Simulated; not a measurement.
# Li_i (void) (0) in a 72-atom cell of MgF2 (P4_2/mnm), part 2 of 2

How does the lattice of MgF2 (P4_2/mnm) respond to Li_i (void) at charge 0, and which states lie at the filling edge? The model is a cell of 72 host atoms with 1 Li put in.

Plane-wave PAW DFT, PBEsol; relaxation and single points of a defect supercell.

So far: Set-up; Relaxation, PBEsol.

### 3. Single point

Level of this step: plane-wave PAW DFT, PBEsol; single point of a neutral defect supercell on the structure relaxed with PBEsol; PAW set soft_1.

The relaxed structure is kept and the sampling changed to a 2×2×2 shifted mesh. This run also reports how far each state near the gap is spread, and the spin density at the nuclei.

The sampling is now a 2×2×2 shifted mesh.

Contents of q0_M1.point/input.yaml:

```yaml
crystal:
  checkpoint: "../q0_M1.relax.run"
  host: checkpoint
basis:
  ecutwfc: 420
  xc_grid: 2
hamiltonian:
  xc: pbesol
  pseudopotentials: { kind: paw, paw: { folder: soft_1 }, xc_functional: pbe }
kpoints:
  mp_grid: { grid: [2, 2, 2], shift: [0.5, 0.5, 0.5] }
magnetization:
  spin_polarized: true
  initial_magnetization: 1
  spin_locking: { lock_magnetization: hard }
scf:
  occupations: { method: fermi_dirac, width: 0.01 }
  max_iter: 100
output:
  forces: true
  eigenvalues: true
  charged_corrections:
    epsilon: [2.03, 2.03, 2.06]
    static_epsilon: [5.73, 5.73, 4.84]
    defect_position: [0.0, 0.25, 0.25]
  eigenstates: { localisation: true }
  populations: true
  efg: {}
  band_densities: [{ bands: [v1, v1] }, { bands: [c1, c1] }]
  write_density: true
  write_potential: true
  volumetric_format: npy
checkpoint:
  read: "../q0_M1.relax.run"
  write: "../q0_M1.point.run"
  compress: false
  write_wavefunctions: false
  write_every: 100000
```

Command:

```console
dft run input.yaml --threads 4 --pin off --max-ram 7536MiB --backend cpu --events-out ev --progress --plain --runs-dir out
```

Numbers of over 12 decimals in the logs are rounded to 6 here.

What it wrote:

```text
[...]
crystal.checkpoint: the structure is that of <dir>, a `relax` run, at its step 9: its result, under pbesol at a charge of 0 e; 73 atoms read, 0 with a starting moment; crystal.structure_sha256 for this input is
[...]
Crystal: 73 atoms, lattice volume = 791.292 Å³
Basis set: ecut = 420 eV, 15483 PW (Γ), exchange–correlation on 128×128×128 points (8 copies of the dense FFT grid, shifted against one another)
Bands: 363, of which v1, the nominal top of the filled ones, is band 290 counted from 1 (289 counted from 0)
Symmetry: 1 space group operations
[...]
k-points: 4 of 8 (time reversal used)
[...]
Stability of the state it starts from, as read at its close in the collinear treatment: not read negative (Ritz values of 1 − χ₀K, real part plus size of imaginary part, from 1.0 to 1.2, by its mixing steps under no symmetry); [...]
Starting moments: Σ|m| = 1 μB on 73 of 73 sites; this step starts from the density that it was given
[...]
iter 1 solved again at ethr=5.32e-8 eV; its pass at ethr=3.10e-3 eV (dr2=3.08e-4 eV) is discarded
[...]
SCF iter   5: F=-84631.823342 eV  HF=-84631.823342 eV  |F-HF|=9.49e-9  |Δ(HF+E_count)|=   1.04e-7  Δρ=8.62e-7 (↑8.62e-7 ↓8.54e-7)  dr2=2.51e-8  dr2_m=3.19e-10  M=1.000 μB ∫|m|=1.014 μB  ethr=1.73e-11  ⟨swp⟩=9.6  Hψ=17747  notcnv=0
SCF 1 converged in 5 iterations: F = -84631.823342 eV  dr2 = 2.51e-8
[...]
SCF converged after 5 iterations
Magnetization: 1.0000 μB (290.0000 up, 289.0000 down)
Absolute magnetization: 1.0142 μB (∫|ρ↑−ρ↓|, with the PAW one-centre terms)
[...]
Per-site moments (μB) at R_I (Å): [(0.00437293, 0.796074), (0.00401841, 0.807759), (0.00265873, 0.800393), [... 70 left out ...]
Free energy (F): -84631.823342 eV
[...]
Internal energy: -84631.823342 eV  (E = F + TS)
E sigma→0 (E₀):  -84631.823342 eV
Fermi energy:    9.686636 (↑ 10.236871, ↓ 5.966082) eV
[...]
--- Forces (eV/Å), atoms counted from 1 ---
  atom   1  Mg    -0.00982211    -0.00080441     0.00292294
  atom   2  Mg    -0.00125397    -0.00262094     0.00308455
  [... 2 atoms left out ...]
  atom   5  F      0.00686679    -0.00537042    -0.01158791
  atom   6  F     -0.01087092    -0.00677334     0.00210375
  [... 1 atom left out ...]
  atom   8  Mg    -0.00029823     0.00331925    -0.00219836
  [... 2 atoms left out ...]
  atom  11  F      0.01064901    -0.01115347     0.00766541
  [... 14 atoms left out ...]
  atom  26  Mg    -0.00180272    -0.00289338    -0.00265490
  [... 12 atoms left out ...]
  atom  39  F     -0.00887207     0.00658166    -0.01338307
  atom  40  F      0.01188018     0.00757002    -0.00031165
  [... 4 atoms left out ...]
  atom  45  F     -0.00891987     0.00993547     0.00629873
  [... 27 atoms left out ...]
  atom  73  Li    -0.00019156    -0.00060240     0.00595353
  max |Σ_I F_I| component: 1.84e-6 eV/Å
--- PAW observables at the nuclei: V_zz in 10²¹ V/m², potentials from the cell's mean, atoms counted from 1 ---
  atom   1  Mg V_zz =    -0.754688   η = 0.8955   by run symmetry: allowed
            electrostatic potential = -1099.987507 V   contact ρ = 7791.162417 e/Å³   contact ρ_s (e/Å³): all electrons +0.518848, valence +0.518464
  [... 6 lines on atoms farther from the defect left out ...]
  atom   5  F  V_zz =    -4.672110   η = 0.2956   by run symmetry: allowed
[...]
atom   6  F  V_zz =    -3.374476   η = 0.6852   by run symmetry: allowed
[...]
atom   8  Mg V_zz =    -0.641668   η = 0.9953   by run symmetry: allowed
[...]
atom  11  F  V_zz =    -4.687748   η = 0.2913   by run symmetry: allowed
[...]
atom  26  Mg V_zz =    +0.641846   η = 0.9993   by run symmetry: allowed
[...]
atom  39  F  V_zz =    -4.670416   η = 0.2951   by run symmetry: allowed
[...]
atom  40  F  V_zz =    -3.373745   η = 0.6857   by run symmetry: allowed
[...]
atom  45  F  V_zz =    -4.689818   η = 0.2920   by run symmetry: allowed
[...]
atom  73  Li V_zz =    +0.149526   η = 0.9506   by run symmetry: allowed
[...]
--- Band table (eV; the first three rows and the last of 8) ---
[...]
[... further k-points left out ...]
--- Löwdin populations: 73 sites ---
  site symbol       q [e]    m [muB]
     0     Mg      8.3781     0.0353
     1     Mg      8.3723     0.0311
  [... 2 atoms left out ...]
     4      F      7.7624     0.0054
     5      F      7.7626     0.0055
  [... 1 atom left out ...]
     7     Mg      8.3723     0.0311
  [... 2 atoms left out ...]
    10      F      7.7624     0.0054
  [... 14 atoms left out ...]
    25     Mg      8.3723     0.0311
  [... 12 atoms left out ...]
    38      F      7.7624     0.0054
    39      F      7.7626     0.0055
  [... 4 atoms left out ...]
    44      F      7.7624     0.0054
  [... 27 atoms left out ...]
    72     Li      2.2862     0.0351
  spilling = 0.004373 (of n_electrons = 579.000000)
--- Band densities, each state counted as filled ---
  window                                       electrons  max residual (eV)  cut levels
  bands: [v1, v1]                    1.000000 + 1.000000             1.3e-4           0
  bands: [c1, c1]                    1.000000 + 1.000000             2.1e-4           0
```

The job ended after 3.1 min (4 threads of Arm Neoverse V1, shared host; peak memory 5.3 GiB; 12 min of CPU time).

Reading the cycles: dr2 is the Hartree energy of the density residual (eV), the measure of convergence; HF is the Harris–Foulkes estimate of the energy, which meets the free energy F at convergence.

Under PBEsol at a 2×2×2 shifted mesh the largest force component on this structure is 0.01 eV/Å.

From eigenstates.tsv, first k-point; energies on the run's zero. The participation number counts the atoms that a state is spread over, of 73; bands count from 0.

```
spin  band  energy (eV)  occupation  participation  largest share on  share
down   283        1.912        1.00           29.1               F29   0.06
down   284        1.933        1.00           27.6               F53   0.07
down   285        1.998        1.00           24.6               F60   0.08
down   286        2.003        1.00           25.2               F33   0.08
down   287        2.031        1.00           28.4               F33   0.07
down   288        2.211        1.00           33.2               F71   0.06
down   289        9.722        0.00           71.0                F4   0.02
down   290       10.887        0.00           59.0                F4   0.03
down   291       10.984        0.00           58.0               F18   0.03
down   292       11.041        0.00           62.1               F72   0.03
down   293       11.958        0.00           57.3               F64   0.03
  up   284        1.926        1.00           27.6               F53   0.07
  up   285        1.990        1.00           24.8               F60   0.08
  up   286        1.996        1.00           24.8               F33   0.08
  up   287        2.024        1.00           28.3               F33   0.07
  up   288        2.204        1.00           33.2               F71   0.06
  up   289        9.652        1.00           70.9                F4   0.02
  up   290       10.816        0.00           58.7                F4   0.03
  up   291       10.918        0.00           57.8               F18   0.03
  up   292       10.976        0.00           61.5               F72   0.03
  up   293       11.891        0.00           55.4               F64   0.03
  up   294       11.913        0.00           53.1               F10   0.04
```

Under PBEsol at the first k-point of a 2×2×2 shifted mesh, the highest filled state is spin up, spread over 71 of 73 atoms, and the lowest empty one, 0.07 eV above it, is spin down, spread over 71 of 73 atoms.

Valence electrons by atom (Löwdin), nearest atoms first, with the excess over far atoms of the same element, which can also hold differences between inequivalent host sites (the log counts sites from 0):

| atom | distance from the centre (Å) | electrons | excess |
| --- | --- | --- | --- |
| Li73 | 0.76 | 2.286 | - |
| F11 | 1.64 | 7.762 | -0.016 |
| F45 | 1.64 | 7.762 | -0.016 |
| F6 | 1.95 | 7.763 | -0.016 |
| F40 | 1.96 | 7.763 | -0.016 |
| Mg26 | 2.53 | 8.372 | 0.002 |
| Mg8 | 2.53 | 8.372 | 0.002 |
| F5 | 2.62 | 7.762 | -0.016 |

The atoms' spheres hold 0.21 of the 1 μB, none over 0.01 μB.

Contact couplings A = (2/3) μ0 ge μB gN μN ρs / (2S h), for each element's most abundant magnetic isotope:

| atom | isotope | distance from the centre (Å) | contact spin density (e/Å³) | A (MHz) |
| --- | --- | --- | --- | --- |
| F39 | 19F | 2.62 | 0.606 | 377.7 |
| F5 | 19F | 2.62 | 0.605 | 377.4 |
| F11 | 19F | 1.64 | 0.605 | 377.3 |
| F45 | 19F | 1.64 | 0.604 | 376.8 |
| F4 | 19F | 4.10 | 0.573 | 357.2 |
| F42 | 19F | 4.10 | 0.573 | 357.2 |
| F41 | 19F | 4.13 | 0.537 | 334.6 |
| F3 | 19F | 4.12 | 0.536 | 334.5 |
| F9 | 19F | 3.50 | 0.536 | 334.1 |
| F47 | 19F | 3.51 | 0.535 | 333.7 |

Spin density in the ac plane at fractional y = 0.250, through the centre, with atoms of Mg and Li within 0.45 Å of it.

Ten even steps from '_' (0.08 × 1e-3 e/Å³) to '@' (2.79 × 1e-3 e/Å³), each cell a mean:
```
**==::..::==**++--..::--++++==--..::==**++--..::--++
**++++++********++==--==++++====--==++******++++++**
****##%%##==----++**++++++++++++++++==----**%%##****
****##%%##--++====****++++++++++**++--++====%%%%##**
******##**--==--==**++++++++++++**++--==--==####****
++++++++++==----========++++++========----==++++++++
++==--::::--====::::::--==++==--::::--====--::::==++
++==::....::----..__..--==++==::....::----..__..--==
++==::....--==--::....--==++==::....::==--::..::--==
++++============------==++++====----==============++
******##**------==++++++++++++++++++------==##******
****##%%**--**====****++++++++++**++--++====%%%%##**
****##%%##------==**++++++++++++**++------++%%%%##**
********##**++++++++====++++======++++++++**********
**++------++##**==::::--++++==--::--++****==----==++
++==::__..--++++::....--++++==::..::==++==..____--++
++==..____--**++--::--==****++==::--==**++..____::==
==--::::--++**++++++****######****++++****==::::----
::::==++##**==--==##%%%%%%%%%%%%%%++--==++##**==--..
##::==##@@**==**==##@@@@@@%%@@@@@@++++**==%%%%**::==
--..==**%%**======##@@@@%%%%%%@@%%++======%%##++::::
::------++**++==++**####%%%%######**====****==----::
++==::....==****==--==++**##**++====++**++::__..::==
++==..____--++++::..::==++**++--..::==++==..____::++
```
Columns run along a (9.3 Å), rows up along c (9.2 Å). Atoms in or near the plane, at fractional coordinates: Mg at (0.27, 0.17), Mg at (0.25, 0.50), Mg at (0.25, 0.83), Mg at (0.73, 0.17), Mg at (0.75, 0.50), Mg at (0.75, 0.83), Li at (0.00, 0.17).

Valence density in the ac plane at fractional y = 0.250, through the centre, with atoms of Mg and Li within 0.45 Å of it. It is the smooth field of the valence electrons, not physical close to the nuclei.

Ten steps, logarithmic in the rise over the least value, from '0' (0 e/Å³) to '9' (23 e/Å³), each cell a mean:
```
00111101111000001110012100
00001111110000001111111000
00000476200000000047620000
00001798400000000169940000
00001687300000000158830000
00001243100000000013310000
00011101111000001110111100
00122111121000011211112100
00111101111000001110111100
00011111110000000111111000
00001476200000000046620000
00001798400000000179950000
00001687300000000158830000
00000132100000000013310000
00011101111000001110011100
00122101121000011210122210
00122101111000001110122210
00111111110000000111111100
42000167510000000267410003
74000389720000000599610026
63000278610000000488510015
10011123200000000133111101
00122100111000001110112210
00122101121000011110122210
```
Columns run along a (9.3 Å), rows up along c (9.2 Å). Atoms in or near the plane, at fractional coordinates: Mg at (0.27, 0.17), Mg at (0.25, 0.50), Mg at (0.25, 0.83), Mg at (0.73, 0.17), Mg at (0.75, 0.50), Mg at (0.75, 0.83), Li at (0.00, 0.17).

Electrostatic potential energy in the ac plane at fractional y = 0.250, through the centre, with atoms of Mg and Li within 0.45 Å of it. With pseudopotentials it is smooth inside the atoms' cores, unlike the true potential.

Values in eV, 13 rows by 16 columns, each cell a mean:
```
 11  10   7   3   2   6  10  11  11  10   7   3   1   6   9  10
 11   9   0 -41 -49  -6   8  11  11   9   2 -36 -52  -9   7  10
 11   9   0 -42 -50  -6   8  11  11   9   2 -37 -53  -9   7  11
 11  10   7   2   1   6  10  11  11  10   7   3   1   6   9  11
 11  10   8   6   6   8  10  11  11  10   8   6   6   7  10  11
 11   9   3 -23 -28   0   9  11  11  10   4 -19 -31  -2   8  11
 11   9  -2 -55 -63 -10   8  11  11   9   0 -49 -66 -14   7  10
 11  10   5  -7  -9   4   9  11  11  10   6  -5 -11   3   9  11
 10   9   6   7   6   8  10  11  11  10   8   6   6   6   8  10
  2   7   6   0 -11  -1   8  10  10   9   3 -10  -5   5   7   4
-25   0   3 -29 -68 -34   4   9  10   7 -15 -65 -48   0   4 -17
 -8   4   5  -9 -34 -11   6  10  10   8  -3 -31 -20   3   6  -4
  8   8   6   6   5   7   9  11  11  10   7   5   6   6   8   9
```
Columns run along a (9.3 Å; values clipped at the 3rd and 97th percentile), rows up along c (9.2 Å). Atoms in or near the plane, at fractional coordinates: Mg at (0.27, 0.17), Mg at (0.25, 0.50), Mg at (0.25, 0.83), Mg at (0.73, 0.17), Mg at (0.75, 0.50), Mg at (0.75, 0.83), Li at (0.00, 0.17).

From the caveats of place-levels on the PBEsol run of this state at a 2×2×2 shifted mesh, each cut to its opening words:

- charge 0 (1 μB): a band-filling correction moves a carrier to the host's band edge, which changes its energy by -0.089 eV
- charge 0 (1 μB): its displacements don't fall off away from the defect: farther atoms stand 0.034 Å off the host's places
- charge 0 (1 μB): flagged: stability check not made

### 4. What came out

- charge: 0
- total moment: 1.00 μB, locked in the input
- energy gained in the first finished relaxation of this state as set up: 1.98 eV, from the start as set up
- largest displacement from the places given at the start: 0.76 Å
- neighbours of Li73: F 1.80, F 1.80, F 2.05, F 2.05, F 2.06, F 2.06 Å
- highest filled state at the first k-point: spin up, spread over 71 of 73 atoms
- lowest empty state at the first k-point: 0.07 eV above it, spin down, spread over 71 of 73 atoms

At charge 0 the cell relaxes by 1.98 eV from its start (a figure that depends in part on that start) in its first finished relaxation; after the last one (PBEsol) atoms stand up to 0.76 Å from the places given at the start; at the first k-point the highest filled state is spread over 71 of 73 atoms and the lowest empty one lies 0.07 eV above it. place-levels (PBEsol) holds charge 0 at 1 μB, and puts (+1/0) at 6.93 eV (with band filling) above the valence top, with a gap of 6.89 eV. The energy fell by 1.984 eV from the randomly displaced start; against the sites as typed, Li73 ends farthest off, by 0.76 Å, once the mean shift is taken out. Li73 ends 0.76 Å from where it was put, so the defect's name tells the start alone. Under PBEsol at a 2×2×2 shifted mesh, the place-levels run that reads this state adds a band-filling term of -0.09 eV, which it does where it finds carriers beyond a band edge of the host. Under PBEsol the spin or a carrier reads as spread out; as far as it is, those hyperfine couplings shrink as the cell grows and aren't those of a centre alone. What this leaves open: PBEsol makes the gap too small and tends to spread out bound carriers.

[Logs are printed without paths, hosts, clocks, repeated set-up lines and the standing remarks that a program may print on its own settings, such as how far it seeks lower states.]

[Hosts, paths, dates, database ids (printed as entryN), source tags and the programs' standing remarks are cut or masked in the printed files.]

[A defect's name tells the site on which it was built; relaxed atoms can leave that site.]

[For some hosts the program warned that the k-mesh of the response run may be too coarse for force constants and the static dielectric constant; such warnings are not shown here.]
